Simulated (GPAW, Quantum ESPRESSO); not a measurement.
The Cl K edge of atom 3 in ZrCl (P-3m1), with 3 Zr at 2.64 Å (pyramidal, site symmetry 3m), was computed in 2 ways: excited-electron core hole (neutral cell) and no core hole. Program and functional: Quantum ESPRESSO XSpectra, LDA, Lorentzian half width 0.32 eV up to 4 eV, rising linearly to 2.5 eV at 25 eV; cells of 4 and 12 atoms (the run without a hole in the smaller).

Each run is counted from its own lowest empty level or Fermi level and scaled to a mean of 1 over its first 20 eV.

| E (eV) | run 1 | run 2 |
| --- | --- | --- |
| -2.00 | 0.04 | 0.04 |
| -1.25 | 0.07 | 0.06 |
| -0.50 | 0.13 | 0.10 |
| 0.25 | 0.42 | 0.29 |
| 1.00 | 0.81 | 0.75 |
| 1.75 | 0.94 | 0.69 |
| 2.50 | 1.38 | 1.01 |
| 3.25 | 1.14 | 1.54 |
| 4.00 | 0.68 | 1.38 |
| 4.75 | 0.78 | 0.66 |
| 5.50 | 1.31 | 0.82 |
| 6.25 | 1.23 | 1.09 |
| 7.00 | 1.13 | 1.18 |
| 7.75 | 1.31 | 1.10 |
| 8.50 | 1.28 | 1.33 |
| 9.25 | 1.16 | 1.32 |
| 10.00 | 0.97 | 1.28 |
| 10.75 | 0.88 | 1.16 |
| 11.50 | 0.84 | 1.04 |
| 12.25 | 0.83 | 0.96 |
| 13.00 | 0.85 | 0.91 |
| 13.75 | 0.86 | 0.87 |
| 14.50 | 0.88 | 0.85 |
| 15.25 | 0.93 | 0.85 |
| 16.00 | 0.98 | 0.88 |
| 16.75 | 1.02 | 0.92 |
| 17.50 | 1.06 | 0.96 |
| 18.25 | 1.09 | 1.00 |
| 19.00 | 1.11 | 1.03 |
| 19.75 | 1.11 | 1.05 |
| 20.50 | 1.09 | 1.05 |
| 21.25 | 1.06 | 1.04 |
| 22.00 | 1.05 | 1.03 |
| 22.75 | 1.05 | 1.02 |
| 23.50 | 1.05 | 1.02 |
| 24.25 | 1.06 | 1.03 |
| 25.00 | 1.06 | 1.03 |
| 25.75 | 1.06 | 1.04 |
| 26.50 | 1.06 | 1.04 |
| 27.25 | 1.05 | 1.04 |
| 28.00 | 1.04 | 1.03 |
| 28.75 | 1.03 | 1.03 |
| 29.50 | 1.02 | 1.02 |
| 30.25 | 1.01 | 1.01 |
| 31.00 | 0.99 | 0.99 |
| 31.75 | 0.98 | 0.98 |

Which run is which?

Run 1: excited-electron core hole (neutral cell) (area from −2 to 6 eV 5.9, main maxima 2.4 eV (1.38), 5.8 eV (1.42), 8.0 eV (1.33) and 19.2 eV (1.11)). Run 2: no core hole (area from −2 to 6 eV 5.7, main maxima 1.2 eV (0.85), 3.6 eV (1.67), 6.7 eV (1.22), 8.8 eV (1.36) and 20.2 eV (1.05)). With each curve scaled to its own mean, the area from −2 to 6 eV with the hole is 5.9 against 5.7, and the centre of weight from −1 to 20 eV moves by +0.0 eV (first and strongest maxima below 20 eV: 1.2 eV (0.85), 3.6 eV (1.67), 6.7 eV (1.22) and 8.8 eV (1.36) without the hole, 2.4 eV (1.38), 5.8 eV (1.42) and 8.0 eV (1.33) with it); the shape changes all the same, by 21 % r.m.s.

Measured cost of this study's runs, whether or not they are used above (LDA, ZrCl, cutoff 51 Ry), on shared hosts:

| program | run | atoms | k-mesh | core hole | hardware | wall time |
| --- | --- | --- | --- | --- | --- | --- |
| Quantum ESPRESSO's pw.x | SCF | 4 | 9×9×3 | – | 4 MPI ranks of Arm Neoverse V2 | 15 s |
| Quantum ESPRESSO's xspectra.x | a stored spectrum broadened anew | 4 | 10×10×3 | – | 1 thread of Arm Neoverse V2 | 7.7 s |
| Quantum ESPRESSO's pw.x | SCF | 12 | 5×5×3 | XCH | 4 MPI ranks of Arm Neoverse V2 | 74 s |
| Quantum ESPRESSO's xspectra.x | a stored spectrum broadened anew | 12 | 6×6×3 | XCH | 1 thread of Arm Neoverse V2 | 3.6 s |

Each time is that of one step. Some steps read the files of earlier runs, which need not all be listed here.

[Hosts, paths, dates, database ids (printed as entryN), source tags and the programs' standing remarks are cut or masked in the printed files.]

[Lists of maxima count a maximum above −3 eV only where it reaches 4 % of the highest in the window and stands out from its surroundings by 2 % of it (1.5 % where it reaches 55 %); shoulders and weaker maxima are passed over, and of the rest the first, up to two pre-edge ones and the few strongest are named.]

[This study's Quantum ESPRESSO runs used version 7.5.]
